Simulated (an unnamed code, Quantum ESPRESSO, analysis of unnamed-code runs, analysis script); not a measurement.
# V_K in K2TiF6 (P-3m1): levels and formation energies (Quantum ESPRESSO)

At which Fermi levels does V_K in K2TiF6 (P-3m1) change its charge? Model: a cell of 54 host atoms with 1 K taken out.

Method: Quantum ESPRESSO plane-wave DFT, PBEsol, GBRV 1.5 PBEsol potentials, in Quantum ESPRESSO 7.5.

## (1) The structure

The cell holds 53 atoms: 11 K, 6 Ti and 36 F. Its edges and angles: a = 9.892 Å, b = 9.892 Å, c = 9.271 Å, α = 90.0°, β = 90.0°, γ = 120.0°. It derives from K2TiF6 (space group P-3m1). Nearest the centre at fractional (0.667, 0.667, 0.650): F41 at 2.81 Å, F44 at 2.81 Å, F37 at 2.81 Å, F47 at 2.88 Å, F49 at 2.88 Å, F51 at 2.88 Å, F50 at 2.88 Å, F52 at 2.88 Å.

As a file:

```xyz
53
Lattice="8.5671 4.9462 0.0000 -8.5671 4.9462 0.0000 0.0000 0.0000 9.2708" Properties=species:S:1:pos:R:3 pbc="T T T"
K    -5.7114    3.2975    3.2433
K     0.0000    3.2975    3.2433
K     5.7114    3.2975    3.2433
K    -2.8557    1.6487    1.3921
K     2.8557    1.6487    1.3921
K     0.0000    6.5950    1.3921
Ti    0.0000    0.0000    0.0000
Ti   -2.8557    4.9462    0.0000
Ti    2.8557    4.9462    0.0000
F     1.3461    0.7772    3.5902
F    -1.5096    5.7234    3.5902
F     4.2018    5.7234    3.5902
F    -1.3461    0.7772    3.5902
F    -4.2018    5.7234    3.5902
F     1.5096    5.7234    3.5902
F    -2.8557    3.3919    3.5902
F     2.8557    3.3919    3.5902
F     0.0000    8.3381    3.5902
F     0.0000    1.5544    1.0452
F    -2.8557    6.5006    1.0452
F     2.8557    6.5006    1.0452
F    -4.2018    4.1690    1.0452
F     1.5096    4.1690    1.0452
F     7.2210    4.1690    1.0452
F    -7.2210    4.1690    1.0452
F    -1.5096    4.1690    1.0452
F     4.2018    4.1690    1.0452
K    -5.7114    3.2975    7.8787
K     0.0000    3.2975    7.8787
K     5.7114    3.2975    7.8787
K    -2.8557    1.6487    6.0275
K     2.8557    1.6487    6.0275
Ti    0.0000    0.0000    4.6354
Ti   -2.8557    4.9462    4.6354
Ti    2.8557    4.9462    4.6354
F     1.3461    0.7772    8.2256
F    -1.5096    5.7234    8.2256
F     4.2018    5.7234    8.2256
F    -1.3461    0.7772    8.2256
F    -4.2018    5.7234    8.2256
F     1.5096    5.7234    8.2256
F    -2.8557    3.3919    8.2256
F     2.8557    3.3919    8.2256
F     0.0000    8.3381    8.2256
F     0.0000    1.5544    5.6806
F    -2.8557    6.5006    5.6806
F     2.8557    6.5006    5.6806
F    -4.2018    4.1690    5.6806
F     1.5096    4.1690    5.6806
F     7.2210    4.1690    5.6806
F    -7.2210    4.1690    5.6806
F    -1.5096    4.1690    5.6806
F     4.2018    4.1690    5.6806
```

Known beforehand: the electronic dielectric constant, (2.35, 2.35, 2.30), and the static one, (9.46, 9.46, 10.69), computed on the host (DFPT, PBEsol (unnamed code)).

The cell's shortest repeat is 9.3 Å.

## (2) Quantum ESPRESSO: the charge states

Each charge needs its own total energy at its own relaxed structure. Quantum ESPRESSO starts from the structures that the unnamed code relaxed in the same cell. A uniform background keeps charged cells neutral.

Method: Quantum ESPRESSO plane-wave DFT, PBEsol, GBRV 1.5 PBEsol potentials. One state in full; the table below says how the others differ.

Input file pw.in:

```
&CONTROL
  calculation = 'relax'
  prefix = 'pwscf'
  outdir = './tmp'
  pseudo_dir = './pseudo'
  tprnfor = .true.
  disk_io = 'low'
  nstep = 70
  forc_conv_thr = 0.00078
  etot_conv_thr = 0.0001
/
&SYSTEM
  ibrav = 0
  A = 9.89243658
  nat = 53
  ntyp = 3
  ecutwfc = 40
  ecutrho = 324
  nbnd = 216
  occupations = 'fixed'
  tot_charge = -1
  nosym = .true.
/
&ELECTRONS
  conv_thr = 5d-08
  electron_maxstep = 100
  mixing_beta = 0.5
/
&IONS
  ion_dynamics = 'bfgs'
/
ATOMIC_SPECIES
K     39.0983 k_pbesol_v1.4.uspp.F.UPF
Ti    47.8670 ti_pbesol_v1.4.uspp.F.UPF
F     18.9984 f_pbesol_v1.4.uspp.F.UPF
CELL_PARAMETERS alat
   0.8660254041    0.5000000002    0.0000000000
  -0.8660254041    0.5000000002    0.0000000000
   0.0000000000    0.0000000000    0.9371599887
ATOMIC_POSITIONS alat
K     -0.5807648670    0.3311782926    0.3334014344
K     -0.0005164387    0.3363085068    0.3333290086
[... 8 atom lines left out ...]
F     -0.1598745522    0.5739061419    0.3574675456
[... 3 atom lines left out ...]
F      0.1591562130    0.5739409196    0.3569283571
[... 2 atom lines left out ...]
F     -0.0003565715    0.8503624297    0.3576778192
[... 18 atom lines left out ...]
F     -0.1566568349    0.5758572681    0.8386946377
[... 3 atom lines left out ...]
F      0.1555198960    0.5761135710    0.8387240569
[... 2 atom lines left out ...]
F     -0.0005718641    0.8461770493    0.8388578634
[... 1 atom line left out ...]
F     -0.2991569888    0.6548505222    0.5707006972
F      0.2986634623    0.6550679061    0.5698381296
[... 1 atom line left out ...]
F      0.1588564078    0.4129945963    0.5702775324
F      0.7259703619    0.4307256073    0.5708435437
F     -0.7263902150    0.4309488430    0.5704179290
F     -0.1595271953    0.4126292164    0.5705001787
F      0.4277678746    0.4189258305    0.5739467212
K_POINTS crystal
1
0.25 0.25 0.25 1.0
```

Input file pp_potential.in:

```
&INPUTPP
  prefix = 'pwscf'
  outdir = './tmp'
  filplot = 'potential.dat'
  plot_num = 11
/
&PLOT
  nfile = 1
  filepp(1) = 'potential.dat'
  iflag = 3
  output_format = 6
  fileout = 'potential.cube'
/
```

The run is started by

```bash
$ OMP_NUM_THREADS=1 mpirun -n 2 pw.x -in pw.in > pw.out
$ OMP_NUM_THREADS=1 mpirun -n 2 pp.x -in pp_potential.in > pp_potential.out
```

The log of the run:

```text
[shortened: banners, details of potentials and solvers, and blank lines are left out]
     bravais-lattice index     =            0
     lattice parameter (alat)  =      18.6940  a.u.
     unit-cell volume          =    5302.1352 (a.u.)^3
     number of atoms/cell      =           53
     number of atomic types    =            3
     number of electrons       =       424.00
     number of Kohn-Sham states=          216
     kinetic-energy cutoff     =      40.0000  Ry
     charge density cutoff     =     324.0000  Ry
     scf convergence threshold =      5.0E-08
     mixing beta               =       0.5000
     number of iterations used =            8  plain     mixing
     energy convergence thresh.=      1.0E-04
     force convergence thresh. =      7.8E-04
     Exchange-correlation= SLA  PW   PSX  PSC
                           (   1   4  10   8   0   0   0)
     nstep                     =           70
     crystal axes: (cart. coord. in units of alat)
               a(1) = (   0.866025   0.500000   0.000000 )
               a(2) = (  -0.866025   0.500000   0.000000 )
               a(3) = (   0.000000   0.000000   0.937160 )
     PseudoPot. # 1 for K  read from file:
     k_pbesol_v1.4.uspp.F.UPF
     Pseudo is Ultrasoft + core correction, Zval =  9.0
[...]
PseudoPot. # 2 for Ti read from file:
     ti_pbesol_v1.4.uspp.F.UPF
     Pseudo is Ultrasoft + core correction, Zval = 12.0
[...]
PseudoPot. # 3 for F  read from file:
     f_pbesol_v1.4.uspp.F.UPF
     Pseudo is Ultrasoft, Zval =  7.0
     atomic species   valence    mass     pseudopotential
     K                 9.00    39.09830     K ( 1.00)
     Ti               12.00    47.86700     Ti( 1.00)
     F                 7.00    18.99840     F ( 1.00)
     No symmetry found
     site n.     atom                  positions (alat units)
         1        K      tau(   1) = (  -0.5807649   0.3311783   0.3334014  )
[...]
number of k points=     1
                       cart. coord. in units 2pi/alat
        k(    1) = (   0.0000000   0.5000000   0.2667634), wk =   2.0000000
     Dense  grid:   522521 G-vectors     FFT dimensions: ( 108, 108, 108)
     Smooth grid:   181151 G-vectors     FFT dimensions: (  75,  75,  72)
     Check: negative core charge=   -0.000006
     starting charge     411.4594, renormalised to     424.0000
     Self-consistent Calculation
     iteration #  1     ecut=    40.00 Ry     beta= 0.50
     total energy              =   -3093.66245334 Ry
     estimated scf accuracy    <       1.76290598 Ry
     iteration #  2     ecut=    40.00 Ry     beta= 0.50
[...]
total energy              =   -3094.14508487 Ry
     estimated scf accuracy    <       0.00000009 Ry
     iteration # 16     ecut=    40.00 Ry     beta= 0.50
[...]
k = 0.0000 0.5000 0.2668 ( 22684 PWs)   bands (ev):
   -53.6423 -53.6412 -53.6410 -53.6061 -53.6060 -53.6050 -30.1476 -30.1464
[...]
highest occupied, lowest unoccupied level (ev):     1.2836    6.2738
!    total energy              =   -3094.14508487 Ry
     estimated scf accuracy    <       0.00000001 Ry
[...]
convergence has been achieved in  16 iterations
     Forces acting on atoms (cartesian axes, Ry/au):
     atom    1 type  1   force =    -0.00014629   -0.00009456   -0.00043118
[...]
Total force =     0.004586     Total SCF correction =     0.000356
[...]
bfgs converged in   1 scf cycles and   0 bfgs steps
[...]
End of BFGS Geometry Optimization
     Final energy             =   -3094.1450848658 Ry
[...]
ATOMIC_POSITIONS (alat)
K               -0.5807648670        0.3311782926        0.3334014344
[...]
JOB DONE.
```

Wall time 5.5 min (2 MPI ranks of Arm Neoverse V1, shared host); peak memory 2.2 GiB; 11 min of CPU time.

The runs, on 2 MPI ranks of Arm Neoverse V1, shared host:

```
charge  moment held (μB)                k-points   occupations        outcome  force calls  largest force component (eV/Å)     time
    −1           no spin  one point at (¼, ¼, ¼)         fixed      converged            1                           0.020  5.5 min
     0                 1  one point at (¼, ¼, ¼)  0.01 eV wide      converged            1                           0.016   16 min
    +1           no spin  one point at (¼, ¼, ¼)  0.01 eV wide  not converged            -                               -   24 min
    +1                 2  one point at (¼, ¼, ¼)         fixed      converged            1                           0.016   21 min
```

## (3) Corrections and levels

A charged cell interacts with its periodic copies and the background. The energy of a point charge, screened by the host's static dielectric constant, removes the leading part. The potential at far atoms (Gaussian weight of 0.7 Å), less the host's and less the model's, gives a shift, which enters times the charge.

The host is the defect-free supercell at the same k-points; band edges come from the unit cell, dense mesh. Chemical potentials: F (F2 molecule), K (bcc) and Ti (hcp), in the same program.

Quantum ESPRESSO, by state, in eV:

```
charge  moment (μB)  energy over the host, electrons at the valence top  point-charge term  shift at far sites  its spread  correction
    −1            0                                             781.060              0.226              -0.279       0.032       0.505
     0            1                                             781.429              0.000              -0.376       0.032       0.000
    +1            2                                             781.883              0.226              -0.476       0.065      -0.250
```

Potentials at atomic sites for charge −1, some of the atoms:

```
atom  distance from the model charge, at the starting site (Å)  potential less the host's (eV)  point-charge model (eV)
 F44                                                     2.883                          -0.335                    0.095
 F50                                                     2.981                          -0.396                    0.062
 F49                                                     2.986                          -0.397                    0.062
 F18                                                     3.082                          -0.309                    0.067
 K28                                                     3.509                          -0.374                    0.006
Ti33                                                     3.606                          -0.333                   -0.003
  K1                                                     4.250                          -0.421                   -0.045
  K6                                                     4.598                          -0.563                    0.000
 Ti8                                                     4.692                          -0.400                   -0.064
 F39                                                     4.852                          -0.351                   -0.071
 F42                                                     4.864                          -0.350                   -0.072
 F48                                                     4.908                          -0.286                   -0.051
 F12                                                     5.003                          -0.317                   -0.076
 F16                                                     5.008                          -0.315                   -0.077
 F24                                                     5.207                          -0.364                   -0.067
 F26                                                     5.212                          -0.362                   -0.068
 F19                                                     6.526                          -0.376                   -0.100
  K5                                                     7.339                          -0.397                   -0.110
```

Levels between the charges obtained, the lowest state of each, in eV from the valence top:

```
 level  corrected  uncorrected
(+1/0)     -0.204       -0.454
(0/−1)      0.136       -0.369
```

Chemical potentials of the elements' reference phases in the same program. Formation energies (elemental references), with the Fermi level at the valence top and at the conduction bottom (gap 4.99 eV):

```
charge  at valence top (eV)  at conduction bottom (eV)  correction included (eV)
    +1                 7.22                      12.21                     -0.25
     0                 7.02                       7.02                      0.00
    −1                 7.15                       2.16                      0.51
```

Fermi level (eV), lowest formation energy (eV) and a bar from the least value:
```
     0.00       7.02 ##############################
     0.45       6.70 ############################
     0.91       6.25 #########################
     1.36       5.79 ######################
     1.81       5.34 ####################
     2.27       4.89 #################
     2.72       4.43 ##############
     3.18       3.97 ###########
     3.63       3.52 ########
     4.09       3.07 ######
     4.54       2.61 ###
     4.99       2.16
```

## (4) What came out

| Quantity | Value |
| --- | --- |
| gap of the host | 4.99 eV |
| formation energy at charge minus 1, Fermi level at the valence top, the exchanged atoms from their elements | 7.15 eV |

In words: With Quantum ESPRESSO, V_K has (0/−1) at 0.14 eV from the valence top, in doubt (see the remarks), in a gap of 4.99 eV (charges −1 to +1 were run). The largest correction, 0.505 eV at charge −1, is 0.226 eV from the point charge and 0.279 eV from the shift. Of the steps between neighbouring charges, (+1/0) (-0.20 eV) lies outside the gap. Where such a step puts a carrier into a host band, it costs more at these k-points than at the band edge (no band-filling term is applied), and its value means little; where the carrier stays bound, the too small gap or a large relaxation puts the step outside. (0/−1) stands at 0.14 eV corrected and at 0.01 eV with the shift of the neutral cell alone; the second value is within 0.25 eV of a band edge or past it. The correction assumes a bound carrier. (0/−1) lies within 0.15 eV of a band edge, inside the error of the method. At charge 0 the farther half of the atoms holds 67 % of the site moments, so the unpaired carrier is spread over the cell. At charge 0 and +1 the lowest empty level stands within 0.1 eV of the host's valence top or under it, so that hole isn't clearly bound. What this leaves open: one k-point off the zone centre stands for the whole zone; PBEsol makes the gap too small and tends to spread out bound carriers.

[Logs are printed without paths, hosts, clocks, repeated set-up lines and the standing remarks that a program may print on its own settings, such as how far it seeks lower states.]

[Hosts, paths, dates, database ids (printed as entryN), source tags and the programs' standing remarks are cut or masked in the printed files.]

[Where a table of states has a column of steps, it counts the stored structures, which are thinned; the runs took as many ionic steps or more.]

[For some hosts the program warned that the k-mesh of the response run may be too coarse for force constants and the static dielectric constant; such warnings are not shown here.]
